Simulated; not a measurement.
# As (Pm-3m, 1 atom in the cell): phonon inputs changed, part 2 of 2

Aim: a phonon run on As (Pm-3m, 1 atom in the cell) at the usual settings, then tests of other inputs against it.

DFT PBEsol, scalar-relativistic, plane waves, PAW.

So far, highest frequency on the path or at a solved wavevector (cm⁻¹): step 2 (the dispersion) 192.

This is not the structure that As takes at ambient pressure and room temperature (space group No. 166); it is a model or a phase of other conditions.

## (4) Test: Fermi-Dirac smearing 0.025 eV

The change under test: Fermi-Dirac smearing 0.025 eV. Smearing changes how the states near the Fermi level or the gap screen a displacement. Against the base run the input also has a 2×2×2 q mesh.

input.yaml

```yaml
crystal:
  lattice:
    - [2.6885784294, 0.0, 0.0]
    - [0.0, 2.6885784294, 0.0]
    - [0.0, 0.0, 2.6885784294]
  atoms:
    - { symbol: As, position: [0.5, 0.5, 0.5] }
kpoints:
  mp_grid: { grid: [16, 16, 16] }
hamiltonian:
  xc: pbesol
scf:
  occupations: { method: fermi_dirac, width: 0.025 }
output:
  eigenvalues: true
phonons:
  method: dfpt
  qmesh: [2, 2, 2]
  temperatures: { t_max: 1000, t_step: 50 }
  qpath:
    path:
      - [[0.0, 0.0, 0.0], [0.0, 0.5, 0.0], [0.5, 0.5, 0.0], [0.0, 0.0, 0.0], [0.5, 0.5, 0.5], [0.0, 0.5, 0.0]]
      - [[0.5, 0.5, 0.5], [0.5, 0.5, 0.0]]
    npoints: 10
```

The run is started by

```
$ dft run input.yaml --threads 4 --pin off --max-ram 7168MiB --backend cpu --events-out ev --progress --plain --runs-dir out
```

Numbers of over 12 decimals in the logs are rounded to 6 here.

Log:

```text
[...]
Crystal: 1 atoms, lattice volume = 19.434 Å³
Basis set: ecut = 420 eV, 389 PW (Γ), exchange–correlation on 36×36×36 points (8 copies of the dense FFT grid, shifted against one another)
Bands: 12, of which v1, the nominal top of the filled ones, is band 8 counted from 1 (7 counted from 0)
Symmetry: 48 space group operations
k-points: 165 of 4096
[...]
SCF iter   1: F=—  HF=-4812.946738 eV  |F-HF|=—  |Δ(HF+E_count)|=         —  Δρ=1.00e-3  dr2=7.08e-5  ethr=1.77e-3  ⟨swp⟩=5.8  Hψ=11807  notcnv=0
[...]
SCF iter   7: F=-4812.946458 eV  HF=-4812.946458 eV  |F-HF|=1.82e-12  |Δ(HF+E_count)|=  2.36e-11  Δρ=5.45e-8  dr2=6.71e-13  ethr=1.00e-12  ⟨swp⟩=5.6  Hψ=7320  notcnv=0
SCF 1 converged in 7 iterations: F = -4812.946458 eV  dr2 = 6.71e-13
[...]
SCF converged after 7 iterations
Free energy (F): -4812.946458 eV
[...]
Internal energy: -4812.945913 eV  (E = F + TS)
E sigma→0 (E₀):  -4812.946186 eV
Entropy (-TS):   -0.000545 eV (-0.545 meV/atom)
Fermi energy:    11.840527 eV
[...]
--- Band table (eV; the first three rows and the last of 165) ---
  k-point 0: bands = [... 4 lower, -24.0736, -3.2946, 16.0586, 16.0586, 16.0586, 20.4690, 20.4690, 22.3986]
  k-point 1: bands = [... 4 lower, -24.0735, -3.2212, 15.0580, 16.1238, 16.1238, 20.5361, 21.2061, 22.8651]
  k-point 2: bands = [... 4 lower, -24.0732, -3.0023, 13.1879, 16.3158, 16.3158, 20.7357, 21.8974, 24.6385]
  k-point 164: bands = [... 4 lower, -24.0293, 7.0266, 10.0061, 10.0061, 10.0061, 17.7550, 17.7550, 17.7550]
[...]
ASR residual: 1.441e-6 → 0.000e0 eV/Å²; symmetrization residual: 3.820e-11 eV/Å²
  ASR residual per site (eV/Å²): 1.44e-6
  Γ frequencies (cm⁻¹): 0.00 0.00 0.00
--- Phonons (arbitrary-q DFPT): 4 irreducible q on the 2×2×2 mesh ---
[...]
interpolated dispersion: 62 rows × 3 modes
[...]
```

The job ended after 17 s (4 threads of Arm Neoverse V1, shared host; peak memory 0.67 GiB; 63 s of CPU time).

Numbers from this step:

```yaml
sum_rule_residual_before_enforcement: 1.44e-6 eV/Å²
lowest_frequency_on_the_path: -205.2 cm⁻¹
highest_frequency_on_the_path_or_at_a_solved_wavevector: 135.8 cm⁻¹
lowest_mode_on_the_q_mesh_acoustic_modes_at_gamma_apart: -205.2 cm⁻¹
```

Frequencies (cm⁻¹) solved at each irreducible wavevector; negative means imaginary. Frequencies by wavevector, by row:

| q in reciprocal lattice units | star | mode 1 | mode 2 | mode 3 |
| --- | --- | --- | --- | --- |
| 0 0 0 | 1 | 0 | 0 | 0 |
| 0 0 -0.5 | 3 | 65.3 | 65.3 | 135.8 |
| 0 -0.5 -0.5 | 3 | 91.1 | 91.1 | 93.2 |
| -0.5 -0.5 -0.5 | 1 | -205.2 | -205.2 | -205.2 |

With Fermi-Dirac smearing 0.025 eV the modes at the wavevectors that both meshes hold move by up to 17.1 cm⁻¹.

## (5) Test: first element's mass doubled

The change under test: first element's mass doubled. Force constants stay, and frequencies scale with the masses. Against the base run the input also has a 2×2×2 q mesh.

Edit input.yaml of step 4 so:

```diff
@@ -12,3 +12,3 @@
 scf:
-  occupations: { method: fermi_dirac, width: 0.025 }
+  occupations: { method: methfessel_paxton, width: 0.15 }
 output:
@@ -24 +24,2 @@
     npoints: 10
+  masses: [{ species: As, mass: 149.843 }]
```

Log:

```text
[...]
Crystal: 1 atoms, lattice volume = 19.434 Å³
Basis set: ecut = 420 eV, 389 PW (Γ), exchange–correlation on 36×36×36 points (8 copies of the dense FFT grid, shifted against one another)
Bands: 12, of which v1, the nominal top of the filled ones, is band 8 counted from 1 (7 counted from 0)
Symmetry: 48 space group operations
k-points: 165 of 4096
[...]
SCF iter   1: F=—  HF=-4812.946414 eV  |F-HF|=—  |Δ(HF+E_count)|=         —  Δρ=9.83e-4  dr2=6.79e-5  ethr=1.77e-3  ⟨swp⟩=5.1  Hψ=11785  notcnv=0
[...]
SCF iter   7: F=-4812.946120 eV  HF=-4812.946120 eV  |F-HF|=0.00e0  |Δ(HF+E_count)|=  1.55e-11  S|Δr|=    0.00e0  Δρ=3.67e-8  dr2=3.01e-13  ethr=1.00e-12  ⟨swp⟩=5.8  Hψ=7609  notcnv=0
SCF 1 converged in 7 iterations: F = -4812.946120 eV  dr2 = 3.01e-13
[...]
SCF converged after 7 iterations
[...]
Free energy (F): -4812.946120 eV
[...]
Internal energy: -4812.947028 eV  (E = F + TS)
E sigma→0 (E₀):  -4812.946347 eV
Entropy (-TS):   0.000908 eV (0.908 meV/atom)
Fermi energy:    11.856250 eV
[...]
--- Band table (eV; the first three rows and the last of 165) ---
  k-point 0: bands = [... 4 lower, -24.0740, -3.2947, 16.0585, 16.0585, 16.0585, 20.4689, 20.4689, 22.3987]
  k-point 1: bands = [... 4 lower, -24.0739, -3.2212, 15.0579, 16.1237, 16.1237, 20.5360, 21.2061, 22.8651]
  k-point 2: bands = [... 4 lower, -24.0737, -3.0024, 13.1878, 16.3157, 16.3157, 20.7357, 21.8974, 24.6385]
  k-point 164: bands = [... 4 lower, -24.0297, 7.0265, 10.0060, 10.0060, 10.0060, 17.7550, 17.7550, 17.7550]
[...]
ASR residual: 6.948e-6 → 0.000e0 eV/Å²; symmetrization residual: 4.487e-11 eV/Å²
  ASR residual per site (eV/Å²): 6.95e-6
  Γ frequencies (cm⁻¹): 0.00 0.00 0.00
--- Phonons (arbitrary-q DFPT): 4 irreducible q on the 2×2×2 mesh ---
[...]
interpolated dispersion: 62 rows × 3 modes
[...]
```

Elapsed: 16 s, on 4 threads; peak memory 0.67 GiB; 60 s of CPU time.

Numbers from this step:

```yaml
sum_rule_residual_before_enforcement: 6.95e-6 eV/Å²
lowest_frequency_on_the_path: -138.3 cm⁻¹
highest_frequency_on_the_path_or_at_a_solved_wavevector: 108.1 cm⁻¹
lowest_mode_on_the_q_mesh_acoustic_modes_at_gamma_apart: -138.3 cm⁻¹
```

Frequencies (cm⁻¹) solved at each irreducible wavevector; negative means imaginary. Frequencies by wavevector, by row:

| q in reciprocal lattice units | star | mode 1 | mode 2 | mode 3 |
| --- | --- | --- | --- | --- |
| 0 0 0 | 1 | 0 | 0 | 0 |
| 0 0 -0.5 | 3 | 46.2 | 46.2 | 108.1 |
| 0 -0.5 -0.5 | 3 | 66 | 69.1 | 69.1 |
| -0.5 -0.5 -0.5 | 1 | -138.3 | -138.3 | -138.3 |

With first element's mass doubled the modes at the wavevectors that both meshes hold move by up to 57.3 cm⁻¹.

## (6) Outcome

| Item | Value |
| --- | --- |
| highest frequency, base (4×4×4) | 192 cm⁻¹ |
| highest frequency, Fermi-Dirac smearing 0.025 eV (2×2×2) | 136 cm⁻¹ |
| highest frequency, first element's mass doubled (2×2×2) | 108 cm⁻¹ |

In words: Of the tests that ran, the largest move (244.1 cm⁻¹) comes with a smaller cell. With a smaller cell the modes at the wavevectors that both meshes hold move by up to 244.1 cm⁻¹, and the result is not to be trusted. With Fermi-Dirac smearing 0.025 eV the modes at the wavevectors that both meshes hold move by up to 17.1 cm⁻¹. With first element's mass doubled the modes at the wavevectors that both meshes hold move by up to 57.3 cm⁻¹. The base run itself has imaginary modes: it ran to its end, but the structure is not a minimum. With no gap, or one that is small against the smearing, the frequencies hang on the k mesh and the smearing, most of all near Kohn anomalies. These are harmonic frequencies at zero temperature: anharmonic shifts, linewidths and thermal expansion are left out.

[Logs are printed without paths, hosts, clocks, repeated set-up lines and the standing remarks that a program may print on its own settings, such as how far it seeks lower states.]

[Hosts, paths, dates, database ids (printed as entryN), source tags and the programs' standing remarks are cut or masked in the printed files.]
